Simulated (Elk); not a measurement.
# Which kernel shows the exciton? All-electron spectra of BeTe (F-43m)

Aim: the absorption spectrum of BeTe (F-43m) from independent particles, RPA, two TDDFT kernels and the Bethe-Salpeter equation.

Method: PBE with a scissors shift, linear response and BSE, all-electron APW+lo, in Elk 11.2.3 (patched build).

Report form: the programs' logs are mostly left out.

## (1) The starting structure

The structure is cubic, space group F-43m (No. 216). The conventional cell has a = 5.663 Å, b = 5.663 Å, c = 5.663 Å, α = 90.00°, β = 90.00°, γ = 90.00°. Nearest to Be lie 4 Te at 2.45 Å. Te has 4 Be at 2.45 Å nearest. Farther neighbours and most contacts between anions are not listed.

As a file:

```cif
data_structure
_symmetry_space_group_name_H-M 'F-43m'
_symmetry_Int_Tables_number 216
_cell_length_a 5.6629
_cell_length_b 5.6629
_cell_length_c 5.6629
_cell_angle_alpha 90.000
_cell_angle_beta 90.000
_cell_angle_gamma 90.000
_cell_volume 181.60
loop_
_atom_site_label
_atom_site_type_symbol
_atom_site_symmetry_multiplicity
_atom_site_Wyckoff_symbol
_atom_site_fract_x
_atom_site_fract_y
_atom_site_fract_z
_atom_site_occupancy
Be1 Be 4 a 0.00000 0.00000 0.00000 1
Te1 Te 4 c 0.25000 0.25000 0.25000 1
```

The cell and positions are those that the Materials Project relaxed with its own functionals (PBE, PBE+U or r2SCAN), kept fixed. Spin-orbit coupling is left out unless a step names it.

## (2) Ground state

File elk.in:

```
tasks
  0

xctype
  20

rgkmax
  8.5

gmaxvr
  18.0

lmaxapw
  10

lmaxo
  8

nxlo
  2

lorbcnd
  .true.

autolinengy
  .true.

tshift
  .false.

ngridk
  6 6 6

swidth
  0.0005

maxscl
  80

sppath
  './'

avec
  -0.0000000000 5.3506816417 5.3506816417
  5.3506816417 0.0000000000 5.3506816417
  5.3506816417 5.3506816417 0.0000000000

atoms
  2
  'Be.in'
  1
  0.0000000000 0.0000000000 0.0000000000
  'Te.in'
  1
  0.7500000000 0.7500000000 0.7500000000
```

The run is started by

```
$ OMP_NUM_THREADS=4 elk > log
```

Elapsed: 19 s, on 4 threads of Arm Neoverse V2, shared host; peak memory 0.17 GiB.

Gap 2.02 eV, least direct gap 3.64 eV on this mesh.

## (3) TB09 potential

The TB09 potential is fitted to give wider gaps than a GGA at the cost of a density functional; the difference of the two least direct gaps sets the scissors shift.

Changes to elk.in since step 2:

```diff
@@ -4,3 +4,3 @@
 xctype
-  20
+  100 208 12
 
@@ -18,9 +18,3 @@
 
-nxlo
-  2
-
 lorbcnd
-  .true.
-
-autolinengy
   .true.
@@ -37,3 +31,12 @@
 maxscl
-  80
+  35
+
+mixtype
+  3
+
+epspot
+  1.e-5
+
+epsengy
+  1.0
```

The run is started by

```
$ OMP_NUM_THREADS=4 elk > log
```

Run time: 60 s. Hardware: 4 threads; peak memory 0.19 GiB.

Gap 2.71 eV, least direct gap 4.23 eV on this mesh. The potential's own target was not met, but the gap had settled. The shift taken is 0.589 eV.

## (4) Shifted mesh for spectra

Spectra converge faster on a mesh shifted off the symmetry points, so the states are solved again there.

Changes to elk.in since step 3:

```diff
@@ -4,3 +4,3 @@
 xctype
-  100 208 12
+  20
 
@@ -18,3 +18,9 @@
 
+nxlo
+  2
+
 lorbcnd
+  .true.
+
+autolinengy
   .true.
@@ -25,3 +31,3 @@
 ngridk
-  6 6 6
+  4 4 4
 
@@ -31,12 +37,9 @@
 maxscl
-  35
+  80
 
-mixtype
-  3
+vkloff
+  0.05 0.15 0.25
 
-epspot
-  1.e-5
-
-epsengy
-  1.0
+nempty
+  10
```

The run is started by

```
$ OMP_NUM_THREADS=4 elk > log
```

Wall time 44 s (4 threads); peak memory 0.18 GiB; 2.7 min of CPU time.

Gap 2.12 eV, least direct gap 3.64 eV on this mesh.

## (5) Independent particles

The simplest spectrum: a sum over transitions, no local fields.

Changes to elk.in since step 4:

```diff
@@ -1,3 +1,4 @@
 tasks
-  0
+  120
+  121
 
@@ -33,8 +34,2 @@
 
-swidth
-  0.0005
-
-maxscl
-  80
-
 vkloff
@@ -44,2 +39,20 @@
   10
+
+swidth
+  0.00551
+
+scissor
+  0.02164
+
+gmaxrf
+  2.5
+
+wplot
+  264 100 0
+  0.0 0.4861
+
+optcomp
+  1 1
+  2 2
+  3 3
```

The run is started by

```
$ OMP_NUM_THREADS=4 elk > log
```

The job ended after 1.6 s (4 threads; peak memory 0.13 GiB; 4.8 s of CPU time).

ε(0) = 8.28, tallest peak 37.8 at 5.61 eV.

## (6) RPA with local fields

Local fields come in through the Hartree kernel.

Changes to elk.in since step 5:

```diff
@@ -1,4 +1,3 @@
 tasks
-  120
-  121
+  320
 
@@ -47,3 +46,3 @@
 gmaxrf
-  2.5
+  1.5
 
@@ -57,2 +56,5 @@
   3 3
+
+fxctype
+  1
```

The run is started by

```
$ OMP_NUM_THREADS=4 elk > log
```

Run time: 3.2 s. Hardware: 4 threads; peak memory 0.14 GiB; 12 s of CPU time.

ε(0) = 7.51, tallest peak 30.3 at 5.66 eV.

## (7) Bootstrap kernel

The bootstrap kernel is long-ranged and tied to the screening, and can bind an exciton.

Changes to elk.in since step 6:

```diff
@@ -58,3 +58,3 @@
 fxctype
-  1
+  210
```

The run is started by

```
$ OMP_NUM_THREADS=4 elk > log
```

It took 3.3 s on 4 threads; peak memory 0.13 GiB.

ε(0) = 8.22, tallest peak 29.6 at 5.56 eV.

## (8) Adiabatic LDA kernel

A local kernel lacks the 1/q² term that binds excitons in a solid.

Changes to elk.in since step 7:

```diff
@@ -58,3 +58,3 @@
 fxctype
-  210
+  3
```

The run is started by

```
$ OMP_NUM_THREADS=4 elk > log
```

Wall time 4.6 s (4 threads); peak memory 0.13 GiB.

ε(0) = 7.67, tallest peak 31.7 at 5.66 eV.

## (9) Inverse dielectric matrix

The static inverse dielectric matrix screens the electron-hole attraction in the next steps.

Changes to elk.in since step 8:

```diff
@@ -1,3 +1,3 @@
 tasks
-  320
+  180
 
@@ -46,3 +46,3 @@
 gmaxrf
-  1.5
+  2.5
 
@@ -56,5 +56,2 @@
   3 3
-
-fxctype
-  3
```

The run is started by

```
$ OMP_NUM_THREADS=4 elk > log
```

Run time: 48 s. Hardware: 4 threads; peak memory 0.14 GiB; 3.2 min of CPU time.

## (10) BSE

Light makes an electron and a hole together. The Bethe-Salpeter equation adds their screened attraction and their exchange, in a window of bands around the gap.

Changes to elk.in since step 9:

```diff
@@ -1,3 +1,5 @@
 tasks
-  180
+  185
+  186
+  187
 
@@ -57,2 +59,8 @@
 
+nvbse
+  3
+
+ncbse
+  3
+
 sppath
```

The run is started by

```
$ OMP_NUM_THREADS=4 elk > log
```

Run time: 33 s. Hardware: 4 threads; peak memory 0.15 GiB.

ε(0) = 8.84, tallest peak 30.9 at 4.21 eV; lowest state 3.866 eV.

The ε₂, BSE has structure finer than the step of the table below, so its rows give means over 0.25 eV, whole bins alone (the curve runs from 0 to 13.2 eV). Peaks (eV: height): 4.209: 30.9, 5.111: 24.0.

Broadening 0.15 eV; scissors 0.59 eV from TB09; shifted mesh; transition window only; mean of xx, yy and zz. Limits: finite bands, cutoff and mesh; coarse k mesh; exciton not shown settled in the k mesh. The ε₂, BSE by photon energy; means over each step:

```
photon energy (eV)  ε₂, BSE
              0.25   0.0279
              0.50   0.0570
              0.75   0.0883
              1.00    0.123
              1.25    0.164
              1.50    0.213
              1.75    0.275
              2.00    0.355
              2.25    0.464
              2.50    0.621
              2.75    0.863
              3.00     1.27
              3.25     2.09
              3.50     4.21
              3.75     12.7
              4.00     28.2
              4.25     30.1
              4.50     26.3
              4.75     19.3
              5.00     21.1
              5.25     21.1
              5.50     11.7
              5.75     7.20
              6.00     6.74
              6.25     5.68
              6.50     3.56
              6.75     1.96
              7.00     1.68
              7.25     1.95
              7.50     2.34
              7.75     2.44
              8.00     2.59
              8.25     2.50
              8.50     2.24
              8.75     1.95
              9.00     1.66
              9.25     1.60
              9.50     1.15
              9.75    0.919
             10.00    0.714
             10.25    0.542
             10.50    0.436
             10.75    0.384
             11.00    0.315
             11.25    0.232
             11.50    0.167
             11.75    0.130
             12.00    0.116
             12.25    0.118
             12.50   0.0818
             12.75   0.0583
             13.00   0.0494
```

## (11) BSE, triplet (no exchange term)

Changes to elk.in since step 10:

```diff
@@ -65,2 +65,5 @@
 
+hxbse
+  .false.
+
 sppath
```

The run is started by

```
$ OMP_NUM_THREADS=4 elk > log
```

Elapsed: 25 s, on 4 threads; peak memory 0.15 GiB.

The lowest triplet lies at 3.806 eV; without spin-orbit coupling triplets are dark, so no spectrum is read.

## (12) BSE, no direct term

Changes to elk.in since step 11:

```diff
@@ -65,3 +65,3 @@
 
-hxbse
+hdbse
   .false.
```

The run is started by

```
$ OMP_NUM_THREADS=4 elk > log
```

The job ended after 9.5 s (4 threads; peak memory 0.15 GiB).

ε(0) = 7.26, tallest peak 30.2 at 5.71 eV; lowest state 4.239 eV.

## (13) BSE, fewer transitions

Changes to elk.in since step 12:

```diff
@@ -60,9 +60,6 @@
 nvbse
-  3
+  2
 
 ncbse
-  3
-
-hdbse
-  .false.
+  2
```

The run is started by

```
$ OMP_NUM_THREADS=4 elk > log
```

Run time: 23 s. Hardware: 4 threads; peak memory 0.14 GiB; 99 s of CPU time.

ε(0) = 7.86, tallest peak 28.8 at 4.26 eV; lowest state 3.871 eV.

## (14) BSE, beyond Tamm-Dancoff

Changes to elk.in since step 13:

```diff
@@ -60,6 +60,9 @@
 nvbse
-  2
+  3
 
 ncbse
-  2
+  3
+
+bsefull
+  .true.
```

The run is started by

```
$ OMP_NUM_THREADS=4 elk > log
```

It took 56 s on 4 threads; peak memory 0.18 GiB; 3.5 min of CPU time.

ε(0) = 8.85, tallest peak 31.1 at 4.21 eV; lowest state 3.865 eV.

## (15) BSE, another G cutoff than the screening file's

Changes to elk.in since step 14:

```diff
@@ -48,3 +48,3 @@
 gmaxrf
-  2.5
+  3.5
 
@@ -64,5 +64,2 @@
   3
-
-bsefull
-  .true.
```

The run is started by

```
$ OMP_NUM_THREADS=4 elk > log
```

Wall time 8 s (4 threads); peak memory 0.15 GiB.

The run stopped with an error after 8 s.

The program's words: Error(getcfgq): the file is not of this copy's label : EPSINV.OUT make it anew with this program

The fault put into this input: another G cutoff than the screening file's.

## (16) The spectra together

All on the shifted 4×4×4 mesh, broadened by 0.15 eV. Times are wall times on 4 threads of Arm Neoverse V2, shared host, good to a factor of about two. BSE times leave out the screening step.

```
                          level  ε(0)  tallest peak (eV)  height  lowest state (eV)  binding (eV)   time
          independent particles  8.28               5.61    37.8                  -             -  1.6 s
          RPA with local fields  7.51               5.66    30.3                  -             -  3.2 s
               bootstrap kernel  8.22               5.56    29.6                  -             -  3.3 s
           adiabatic LDA kernel  7.67               5.66    31.7                  -             -  4.6 s
                            BSE  8.84               4.21    30.9              3.866         0.361   33 s
BSE, triplet (no exchange term)     -                  -       -              3.806         0.420   25 s
            BSE, no direct term  7.26               5.71    30.2              4.239        -0.013  9.5 s
         BSE, fewer transitions  7.86               4.26    28.8              3.871         0.355   23 s
       BSE, beyond Tamm-Dancoff  8.85               4.21    31.1              3.865         0.362   56 s
```

## (17) Summary of results

```yaml
pbe_gap: 2.02 eV
tb09_gap: 2.71 eV (loop not fully converged; the shift rests on it)
lowest_exciton_bse: 3.87 eV (not settled in the k mesh)
kernel_nearest_to_bse: bootstrap kernel
```

What this shows: Judged by the weight under ε₂ up to 1 eV above the direct gap, bootstrap kernel comes nearest to BSE (65 % of it); the others hold 51 % (independent particles), 46 % (adiabatic LDA kernel) and 45 % (RPA with local fields). BSE puts the lowest exciton at 3.87 eV, 0.36 eV under the least direct gap on this mesh; one mesh cell's Coulomb term is 0.38 eV, so the binding is not shown settled. Local fields lower ε(0) from 8.28 to 7.51. BSE gives 8.84 from its narrow window of bands, against 7.26 without the direct term. No kernel puts its tallest peak under the direct gap; smaller peaks under it are not judged by this test. The variant «triplet (no exchange term)» moves the lowest state by −0.059 eV. The variant «no direct term» moves the lowest state by +0.374 eV. The variant «fewer transitions» moves the lowest state by +0.006 eV. The variant «beyond Tamm-Dancoff» moves the lowest state by under 1 meV. The mesh is coarse, so peak shapes are jagged and only trends between levels carry over. The shifted mesh breaks the symmetry, so axes that should agree can differ.

[Paths, hosts, dates, memory and timing lines, banners, echoed tables and standing remarks are left out of the program output.]

[Logs are printed without paths, hosts, clocks, repeated set-up lines and the standing remarks that a program may print on its own settings, such as how far it seeks lower states.]

[Runs of the session that timed out or met a known fault of the program may be left out.]

[Hosts, paths, dates, database ids (printed as entryN), source tags and the programs' standing remarks are cut or masked in the printed files.]
